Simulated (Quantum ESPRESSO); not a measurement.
## Sn (Fd-3m): potentials for phonons

Wanted: the same phonon run on Sn (Fd-3m) at several levels.

Main program and level: Quantum ESPRESSO 7.5; DFT LDA, scalar-relativistic, plane waves, PseudoDojo norm-conserving pseudopotentials.

The database entry behind the starting cell differs from later determinations by our own check (about 0.3 % short, nanocrystals), so it need not match the best structure at ambient conditions.

### Step 1. Starting point

Symmetry: Fd-3m, No. 227, cubic system. The conventional cell has a = 6.467 Å, b = 6.467 Å, c = 6.467 Å, α = 90.00°, β = 90.00°, γ = 90.00°. Nearest to Sn lie 4 Sn at 2.80 Å.

Coordinates:

```cif
data_structure
_symmetry_space_group_name_H-M 'P 1'
_symmetry_Int_Tables_number 1
_cell_length_a 4.5726
_cell_length_b 4.5726
_cell_length_c 4.5726
_cell_angle_alpha 60.000
_cell_angle_beta 60.000
_cell_angle_gamma 60.000
_cell_volume 67.61
loop_
_atom_site_label
_atom_site_type_symbol
_atom_site_fract_x
_atom_site_fract_y
_atom_site_fract_z
_atom_site_occupancy
Sn1 Sn 0.50000 0.50000 0.50000 1
Sn2 Sn 0.25000 0.25000 0.25000 1
```

### Step 2. A first look

Before anything dear is run, a loose run with smearing shows whether this is a metal and how far the cell is from rest.

probe.in reads:

```
&CONTROL
  calculation = 'scf'
  prefix      = 'x'
  outdir      = './tmp'
  pseudo_dir  = './pseudo'
  tprnfor     = .true.
  tstress     = .true.
  verbosity   = 'high'
/
&SYSTEM
  ibrav       = 2
  celldm(1)   = 12.22026472
  nat         = 2
  ntyp        = 1
  ecutwfc     = 72.0
  occupations = 'smearing'
  smearing    = 'gaussian'
  degauss     = 0.01
/
&ELECTRONS
  conv_thr         = 1.0d-07
  mixing_beta      = 0.7
  electron_maxstep = 100
/
ATOMIC_SPECIES
 Sn    118.7100  Sn.upf
ATOMIC_POSITIONS crystal
 Sn     0.500000000   0.500000000   0.500000000
 Sn     0.250000000   0.250000000   0.250000000
K_POINTS automatic
 6 6 6 0 0 0
```

Launch:

```bash
> OMP_NUM_THREADS=1 mpirun -n 4 pw.x -nk 4 -in probe.in > probe.out
```

Output:

```text
[banners, grids, parts of the stress and lines that vanish by symmetry left out]
Program PWSCF v.7.5
     bravais-lattice index     =            2
     lattice parameter (alat)  =      12.2203  a.u.
[...]
kinetic-energy cutoff     =      72.0000  Ry
     charge density cutoff     =     288.0000  Ry
     scf convergence threshold =      1.0E-07
[...]
Exchange-correlation= SLA  PW   NOGX NOGC
                           (   1   4   0   0   0   0   0)
[...]
48 Sym. Ops., with inversion, found (24 have fractional translation)
[...]
(     0          1          0      )
                  (     0          0          1      )
[...]
(  0.0000000  1.0000000  0.0000000 )
                  (  0.0000000  0.0000000  1.0000000 )
[...]
(     1          0         -1      )
[...]
(     0          1         -1      )       (  0.2500000 )
                  (     0          1          0      )       (  0.2500000 )
[...]
( -1.0000000  0.0000000  0.0000000 )       (  0.2500000 )
                  (  0.0000000  1.0000000  0.0000000 )       (  0.2500000 )
[...]
number of k points=    16  Gaussian smearing, width (Ry)=  0.0100
[...]
End of self-consistent calculation
[...]
the Fermi energy is     7.7757 ev
!    total energy              =    -314.31216396 Ry
[...]
convergence has been achieved in   5 iterations
[...]
atom    1 type  1   force =     0.00000000    0.00000000    0.00000000
     atom    2 type  1   force =     0.00000000    0.00000000    0.00000000
[...]
Total force =     0.000000     Total SCF correction =     0.000000
[...]
total   stress  (Ry/bohr**3)                   (kbar)     P=        2.02
[...]
XML data file, charge density, pseudopotentials, collected wavefunctions

   JOB DONE.
```

Wall time 3.8 s (4 MPI ranks of Arm Neoverse V2, shared host); 15 s of CPU time.

This step gave:

```yaml
volume_per_atom: 33.80 Å³
pressure: 0.2020 GPa
gap_on_the_k_mesh: 0 eV
```

No gap opens on this mesh, so smearing is kept; the start stands at 0.20 GPa.

### Step 3. Relaxation

The relaxation runs at a cutoff a fifth above that of the response, since stress converges more slowly with the basis than frequencies do. Forces and stress are brought to rest with tight thresholds.

relax.in reads:

```
&CONTROL
  calculation   = 'vc-relax'
  prefix        = 'x'
  outdir        = './tmp'
  pseudo_dir    = './pseudo'
  tprnfor       = .true.
  tstress       = .true.
  forc_conv_thr = 2.0d-05
  etot_conv_thr = 1.0d-07
  nstep         = 40
/
&SYSTEM
  ibrav       = 2
  celldm(1)   = 12.22026472
  nat         = 2
  ntyp        = 1
  ecutwfc     = 86
  occupations = 'smearing'
  smearing    = 'mv'
  degauss     = 0.02
/
&ELECTRONS
  conv_thr         = 1.0d-11
  mixing_beta      = 0.7
  electron_maxstep = 100
/
&IONS
/
&CELL
  press_conv_thr = 0.2
/
ATOMIC_SPECIES
 Sn    118.7100  Sn.upf
ATOMIC_POSITIONS crystal
 Sn     0.500000000   0.500000000   0.500000000
 Sn     0.250000000   0.250000000   0.250000000
K_POINTS automatic
 12 12 12 0 0 0
```

Launch:

```bash
> OMP_NUM_THREADS=1 mpirun -n 4 pw.x -nk 4 -in relax.in > relax.out
```

Output:

```text
[banners, grids, parts of the stress and lines that vanish by symmetry left out]
[banner, memory and clock lines left out]
Program PWSCF v.7.5

[...]
kinetic-energy cutoff     =      86.0000  Ry
     charge density cutoff     =     344.0000  Ry
     scf convergence threshold =      1.0E-11
[...]
energy convergence thresh.=      1.0E-07
     force convergence thresh. =      2.0E-05
     press convergence thresh. =      2.0E-01
     Exchange-correlation= SLA  PW   NOGX NOGC
                           (   1   4   0   0   0   0   0)
[...]
48 Sym. Ops., with inversion, found (24 have fractional translation)
[...]
number of k points=    72  Marzari-Vanderbilt smearing, width (Ry)=  0.0200
[...]
End of self-consistent calculation
[...]
the Fermi energy is     7.8711 ev
!    total energy              =    -314.31475415 Ry
[...]
convergence has been achieved in   9 iterations
[...]
atom    1 type  1   force =     0.00000000    0.00000000    0.00000000
     atom    2 type  1   force =     0.00000000    0.00000000    0.00000000
     Total force =     0.000000     Total SCF correction =     0.000000
[...]
total   stress  (Ry/bohr**3)                   (kbar)     P=        1.08
[...]
number of bfgs steps    =   0
[...]
CELL_PARAMETERS (alat= 12.22026472)
[...]
ATOMIC_POSITIONS (crystal)
Sn               0.5000000000        0.5000000000        0.5000000000
Sn               0.2500000000        0.2500000000        0.2500000000
[...]
New effective cutoffs (rho, wfc):  343.54   85.96
[...]
End of self-consistent calculation
[...]
the Fermi energy is     7.8635 ev
!    total energy              =    -314.31475577 Ry
[...]
convergence has been achieved in   3 iterations
[...]
atom    1 type  1   force =    -0.00000000   -0.00000000   -0.00000000
     atom    2 type  1   force =     0.00000000    0.00000000    0.00000000
     Total force =     0.000000     Total SCF correction =     0.000000
[...]
total   stress  (Ry/bohr**3)                   (kbar)     P=        0.82
[...]
number of bfgs steps    =   1
[...]
CELL_PARAMETERS (alat= 12.22026472)
[...]
ATOMIC_POSITIONS (crystal)
Sn               0.5000000000        0.5000000000        0.5000000000
Sn               0.2500000000        0.2500000000        0.2500000000
[...]
New effective cutoffs (rho, wfc):  343.41   85.93
[...]
End of self-consistent calculation
[...]
the Fermi energy is     7.8552 ev
!    total energy              =    -314.31475707 Ry
[...]
convergence has been achieved in   5 iterations
[...]
atom    1 type  1   force =    -0.00000000    0.00000000   -0.00000000
     atom    2 type  1   force =     0.00000000    0.00000000    0.00000000
     Total force =     0.000000     Total SCF correction =     0.000000
[...]
total   stress  (Ry/bohr**3)                   (kbar)     P=        0.55
[...]
number of bfgs steps    =   2
[...]
CELL_PARAMETERS (alat= 12.22026472)
[...]
ATOMIC_POSITIONS (crystal)
[...]
New effective cutoffs (rho, wfc):  343.20   85.88
[...]
End of self-consistent calculation
[...]
the Fermi energy is     7.8427 ev
!    total energy              =    -314.31475805 Ry
[...]
convergence has been achieved in   5 iterations
[...]
atom    1 type  1   force =    -0.00000000    0.00000000    0.00000000
     atom    2 type  1   force =    -0.00000000   -0.00000000   -0.00000000
     Total force =     0.000000     Total SCF correction =     0.000000
[...]
total   stress  (Ry/bohr**3)                   (kbar)     P=        0.14
[...]
number of bfgs steps    =   3
[...]
CELL_PARAMETERS (alat= 12.22026472)
[...]
ATOMIC_POSITIONS (crystal)
[...]
New effective cutoffs (rho, wfc):  343.13   85.86
[...]
End of self-consistent calculation
[...]
the Fermi energy is     7.8384 ev
!    total energy              =    -314.31475812 Ry
[...]
convergence has been achieved in   5 iterations
[...]
atom    1 type  1   force =    -0.00000000   -0.00000000    0.00000000
     atom    2 type  1   force =     0.00000000    0.00000000   -0.00000000
     Total force =     0.000000     Total SCF correction =     0.000000
[...]
total   stress  (Ry/bohr**3)                   (kbar)     P=        0.00
[...]
bfgs converged in   5 scf cycles and   4 bfgs steps
[...]
End of BFGS Geometry Optimization
     Final enthalpy           =    -314.3147581230 Ry
     File ./tmp/x.bfgs deleted, as requested
[...]
CELL_PARAMETERS (alat= 12.22026472)
[...]
ATOMIC_POSITIONS (crystal)
Sn               0.5000000000        0.5000000000        0.5000000000
Sn               0.2500000000        0.2500000000        0.2500000000
[...]
Final scf calculation at the relaxed structure.
[...]
kinetic-energy cutoff     =      86.0000  Ry
     charge density cutoff     =     344.0000  Ry
     scf convergence threshold =      1.0E-13
[...]
press convergence thresh. =      2.0E-01
     Exchange-correlation= SLA  PW   NOGX NOGC
                           (   1   4   0   0   0   0   0)
[...]
48 Sym. Ops., with inversion, found (24 have fractional translation)
[...]
number of k points=    72  Marzari-Vanderbilt smearing, width (Ry)=  0.0200
[...]
End of self-consistent calculation
[...]
the Fermi energy is     7.8384 ev
!    total energy              =    -314.31475839 Ry
[...]
convergence has been achieved in  12 iterations
[...]
atom    1 type  1   force =    -0.00000000   -0.00000000   -0.00000000
     atom    2 type  1   force =     0.00000000    0.00000000    0.00000000
     Total force =     0.000000     Total SCF correction =     0.000000
[...]
total   stress  (Ry/bohr**3)                   (kbar)     P=        0.00
[...]
XML data file, charge density, pseudopotentials, collected wavefunctions
```

Run time: 2.7 min. Hardware: 4 MPI ranks; 11 min of CPU time.

Little changed from the start: no atom moved by 0.005 Å and no cell edge by 0.1 %.

The last row of the table of steps is pw.x's closing run on a basis chosen anew for the final cell, so its energy can jump.

Read from the output:

```yaml
volume_per_atom: 33.88 Å³
pressure: 0 GPa
```

The volume changes by +0.2 % from the cell with which this run began.

### Step 4. Ground state

The response is built on this ground state, so it is converged far tighter than an energy would need. Smearing stays on, as the first look found no gap above 0.3 eV.

scf.in reads:

```
&CONTROL
  calculation = 'scf'
  prefix      = 'x'
  outdir      = './tmp'
  pseudo_dir  = './pseudo'
  tprnfor     = .true.
  tstress     = .true.
/
&SYSTEM
  ibrav       = 2
  celldm(1)   = 12.22994361
  nat         = 2
  ntyp        = 1
  ecutwfc     = 72.0
  occupations = 'smearing'
  smearing    = 'mv'
  degauss     = 0.02
/
&ELECTRONS
  conv_thr         = 1.0d-12
  mixing_beta      = 0.7
  electron_maxstep = 100
/
ATOMIC_SPECIES
 Sn    118.7100  Sn.upf
ATOMIC_POSITIONS crystal
 Sn     0.500000000   0.500000000   0.500000000
 Sn     0.250000000   0.250000000   0.250000000
K_POINTS automatic
 12 12 12 0 0 0
```

Launch:

```bash
> OMP_NUM_THREADS=1 mpirun -n 4 pw.x -nk 4 -in scf.in > scf.out
```

Output:

```text
[banners, grids, parts of the stress and lines that vanish by symmetry left out]
[banner, memory and clock lines left out]
Program PWSCF v.7.5

[...]
kinetic-energy cutoff     =      72.0000  Ry
     charge density cutoff     =     288.0000  Ry
     scf convergence threshold =      1.0E-12
[...]
Exchange-correlation= SLA  PW   NOGX NOGC
                           (   1   4   0   0   0   0   0)
[...]
48 Sym. Ops., with inversion, found (24 have fractional translation)
[...]
number of k points=    72  Marzari-Vanderbilt smearing, width (Ry)=  0.0200
[...]
End of self-consistent calculation
[...]
the Fermi energy is     7.8384 ev
!    total energy              =    -314.31471531 Ry
[...]
convergence has been achieved in  10 iterations
[...]
atom    1 type  1   force =     0.00000000    0.00000000    0.00000000
     atom    2 type  1   force =     0.00000000    0.00000000    0.00000000
     Total force =     0.000000     Total SCF correction =     0.000000
[...]
total   stress  (Ry/bohr**3)                   (kbar)     P=       -0.12
[...]
XML data file, charge density, pseudopotentials, collected wavefunctions
```

It took 24 s on 4 MPI ranks; 96 s of CPU time.

This step gave:

| Quantity | Value |
| --- | --- |
| pressure | -0.01200 GPa |

The cell stands at -0.012 GPa, close enough for phonons.

### Step 5. Linear response at Γ

At q = 0 one unit cell holds all displacements; symmetry groups them into irreducible representations that are solved one by one. With smeared occupations no response to a homogeneous field can be asked.

ph.in reads:

```
phonons
&INPUTPH
  prefix       = 'x'
  outdir       = './tmp'
  fildyn       = 'g.dyn'
  tr2_ph       = 1.0d-18
  alpha_mix(1) = 0.4
  nmix_ph      = 8
/
0.000000000000 0.000000000000 0.000000000000
```

Launch:

```bash
> OMP_NUM_THREADS=1 mpirun -n 4 ph.x -nk 4 -in ph.in > ph.out
```

Output:

```text
[banners, grids, parts of the stress and lines that vanish by symmetry left out]
[banner, memory and clock lines left out]
Program PHONON v.7.5

     ./tmp/x.save/

     IMPORTANT: XC functional enforced from input :
     Exchange-correlation= PW
                           (   1   4   0   0   0   0   0)
     Any further DFT definition will be discarded
     Please, verify this is what you really want

     G-vector sticks info

     Reading collected, re-writing distributed wavefunctions in ./tmp/

     Number and degeneracy of irreps per q-point
       N         xq(1)         xq(2)         xq(3)   N irreps
       1   0.000000000   0.000000000   0.000000000       2
        3   3

     Calculation of q =    0.0000000   0.0000000   0.0000000

     phonons

     bravais-lattice index     =            2
     lattice parameter (alat)  =      12.2299  a.u.
     unit-cell volume          =     457.3128 (a.u.)^3
     number of atoms/cell      =            2
     number of atomic types    =            1
     kinetic-energy cut-off    =      72.0000  Ry
     charge density cut-off    =     288.0000  Ry
     convergence threshold     =      1.0E-18
     beta                      =       0.4000
     number of iterations used =            8
     Exchange-correlation= PW
                           (   1   4   0   0   0   0   0)

     celldm(1)=   12.22994  celldm(2)=    0.00000  celldm(3)=    0.00000
     celldm(4)=    0.00000  celldm(5)=    0.00000  celldm(6)=    0.00000

     crystal axes: (cart. coord. in units of alat)
               a(1) = ( -0.5000  0.0000  0.5000 )
               a(2) = (  0.0000  0.5000  0.5000 )
               a(3) = ( -0.5000  0.5000  0.0000 )

     reciprocal axes: (cart. coord. in units 2 pi/alat)
               b(1) = ( -1.0000 -1.0000  1.0000 )
               b(2) = (  1.0000  1.0000  1.0000 )
               b(3) = ( -1.0000  1.0000 -1.0000 )

     Atoms inside the unit cell:

     Cartesian axes

     site n.  atom      mass           positions (alat units)
        1  Sn    118.7100   tau(    1) = (   -0.50000    0.50000    0.50000  )
        2  Sn    118.7100   tau(    2) = (   -0.25000    0.25000    0.25000  )

     Computing dynamical matrix for
                    q = (   0.0000000   0.0000000   0.0000000 )

     49 Sym.Ops. (with q -> -q+G )

     G cutoff = 1091.1430  (  37917 G-vectors)     FFT grid: ( 48, 48, 48)

     number of k points=    72  Marzari-Vanderbilt smearing, width (Ry)=  0.0200
                       cart. coord. in units 2pi/alat
        k(    1) = (   0.0000000   0.0000000   0.0000000), wk =   0.0011574
        k(    2) = (  -0.0833333   0.0833333  -0.0833333), wk =   0.0092593
        k(    3) = (  -0.1666667   0.1666667  -0.1666667), wk =   0.0092593
        [... further k-points left out ...]

     PseudoPot. # 1 for Sn read from file:
     ./pseudo/Sn.upf
     Pseudo is Norm-conserving + core correction, Zval = 14.0
     Using radial grid of 1608 points,  6 beta functions with:
                l(1) =   0
                l(2) =   0
                l(3) =   1
                l(4) =   1
                l(5) =   2
                l(6) =   2

     Mode symmetry, O_h (m-3m)  point group:

     Atomic displacements:
     There are    2 irreducible representations

     Representation     1      3 modes -  To be done

     Representation     2      3 modes -  To be done

     Alpha used in Ewald sum =   2.7000

     Representation #   1 modes #   1   2   3

     Self-consistent Calculation
      iter #   1   av.it.:   9.8
      thresh= 1.000E-02 alpha_mix =  0.400 |ddv_scf|^2 =  2.012E-06
      iter #   2   av.it.:  15.5
      thresh= 1.418E-04 alpha_mix =  0.400 |ddv_scf|^2 =  1.328E-08
      iter #   3   av.it.:  15.3
      thresh= 1.152E-05 alpha_mix =  0.400 |ddv_scf|^2 =  8.389E-10
      iter #   4   av.it.:  14.9
      thresh= 2.896E-06 alpha_mix =  0.400 |ddv_scf|^2 =  1.840E-11
      iter #   5   av.it.:  15.0
      thresh= 4.289E-07 alpha_mix =  0.400 |ddv_scf|^2 =  3.170E-13
      iter #   6   av.it.:  15.0
      thresh= 5.631E-08 alpha_mix =  0.400 |ddv_scf|^2 =  2.940E-14
      iter #   7   av.it.:  15.8
      thresh= 1.715E-08 alpha_mix =  0.400 |ddv_scf|^2 =  6.247E-16
      iter #   8   av.it.:  15.8
      thresh= 2.499E-09 alpha_mix =  0.400 |ddv_scf|^2 =  4.593E-18
      iter #   9   av.it.:  15.0
      thresh= 2.143E-10 alpha_mix =  0.400 |ddv_scf|^2 =  9.129E-19

     End of self-consistent calculation

     Convergence has been achieved

     Representation #   2 modes #   4   5   6

     Self-consistent Calculation
      iter #   1   av.it.:   9.5
      thresh= 1.000E-02 alpha_mix =  0.400 |ddv_scf|^2 =  1.416E-06
      iter #   2   av.it.:  15.4
      thresh= 1.190E-04 alpha_mix =  0.400 |ddv_scf|^2 =  1.323E-08
      iter #   3   av.it.:  15.3
      thresh= 1.150E-05 alpha_mix =  0.400 |ddv_scf|^2 =  9.802E-10
      iter #   4   av.it.:  15.4
      thresh= 3.131E-06 alpha_mix =  0.400 |ddv_scf|^2 =  5.255E-12
      iter #   5   av.it.:  15.0
      thresh= 2.292E-07 alpha_mix =  0.400 |ddv_scf|^2 =  4.091E-13
      iter #   6   av.it.:  15.7
      thresh= 6.396E-08 alpha_mix =  0.400 |ddv_scf|^2 =  1.057E-14
      iter #   7   av.it.:  16.0
      thresh= 1.028E-08 alpha_mix =  0.400 |ddv_scf|^2 =  2.826E-16
      iter #   8   av.it.:  15.5
      thresh= 1.681E-09 alpha_mix =  0.400 |ddv_scf|^2 =  7.445E-18
      iter #   9   av.it.:  15.6
      thresh= 2.729E-10 alpha_mix =  0.400 |ddv_scf|^2 =  5.738E-19

     End of self-consistent calculation

     Convergence has been achieved

     Number of q in the star =    1
     List of q in the star:
          1   0.000000000   0.000000000   0.000000000

     Diagonalizing the dynamical matrix

     q = (    0.000000000   0.000000000   0.000000000 )

 **************************************************************************
     freq (    1) =       0.031360 [THz] =       1.046064 [cm-1]
     freq (    2) =       0.031360 [THz] =       1.046064 [cm-1]
     freq (    3) =       0.031360 [THz] =       1.046064 [cm-1]
     freq (    4) =       5.588739 [THz] =     186.420254 [cm-1]
     freq (    5) =       5.588739 [THz] =     186.420254 [cm-1]
     freq (    6) =       5.588739 [THz] =     186.420254 [cm-1]
 **************************************************************************

     Mode symmetry, O_h (m-3m)  point group:

     freq (   1-   3) =          1.0  [cm-1]   --> T_1u G_15  G_4- I
     freq (   4-   6) =        186.4  [cm-1]   --> T_2g G_25' G_5+ R
```

It took 7.5 min on 4 MPI ranks; 30 min of CPU time.

This step gave:

- largest acoustic frequency at the zone centre before the sum rule: 1.05 cm⁻¹
- highest optical zone-centre mode (no LO-TO term): 186.4 cm⁻¹
- lowest optical zone-centre mode: 186.4 cm⁻¹

The acoustic modes at Γ come out as far as 1.1 cm⁻¹ from zero, where they should vanish, a small numerical error.

### Step 6. Modes with the sum rule

A rigid shift of the crystal must cost nothing, but grids and finite bases break this; the acoustic sum rule is imposed before the matrix is diagonalised again.

dynmat.in reads:

```
&INPUT
  fildyn = 'g.dyn'
  asr    = 'simple'
  fileig = 'dynmat.eig'
/
```

Launch:

```bash
> dynmat.x -in dynmat.in > dynmat.out
```

Output:

```text
[banner, memory and clock lines left out]
Program DYNMAT v.7.5

     Reading Dynamical Matrix from file g.dyn
     ...Force constants read
     ...epsilon and Z* not read (not found on file)
     A direction for q was not specified:TO-LO splitting will be absent

     Polarizability (A^3 units)
     multiply by 1.000000 for Clausius-Mossotti correction
         0.000000    0.000000    0.000000
         0.000000    0.000000    0.000000
         0.000000    0.000000    0.000000

     IR activities are in (D/A)^2/amu units

# mode   [cm-1]    [THz]      IR
    1      0.00    0.0000    0.0000
    2      0.00    0.0000    0.0000
    3      0.00    0.0000    0.0000
    4    186.42    5.5887    0.0000
    5    186.42    5.5887    0.0000
    6    186.42    5.5887    0.0000
```

The job ended after 0.47 s (1 thread).

Unit eigenvectors of the mass-weighted matrix after the sum rule; no LO-TO term. Modes at Γ:

```csv
mode,frequency (cm⁻¹),symmetry
1,0.0,acoustic
2,0.0,acoustic
3,0.0,acoustic
4,186.4,T2g
5,186.4,T2g
6,186.4,T2g
```

Displacements in mode 5 (186.4 cm⁻¹), the largest set to 1:
```
Sn1  0.00  0.00  1.00
Sn2  0.00  0.00 -1.00
```

The rule moves no optical mode by more than 0.1 cm⁻¹.

[end of part 1 of 2]

[Host names and launcher messages were left out of these logs when they were recorded.]

[Logs are printed without paths, hosts, clocks, repeated set-up lines and the standing remarks that a program may print on its own settings, such as how far it seeks lower states.]

[Hosts, paths, dates, database ids (printed as entryN), source tags and the programs' standing remarks are cut or masked in the printed files.]
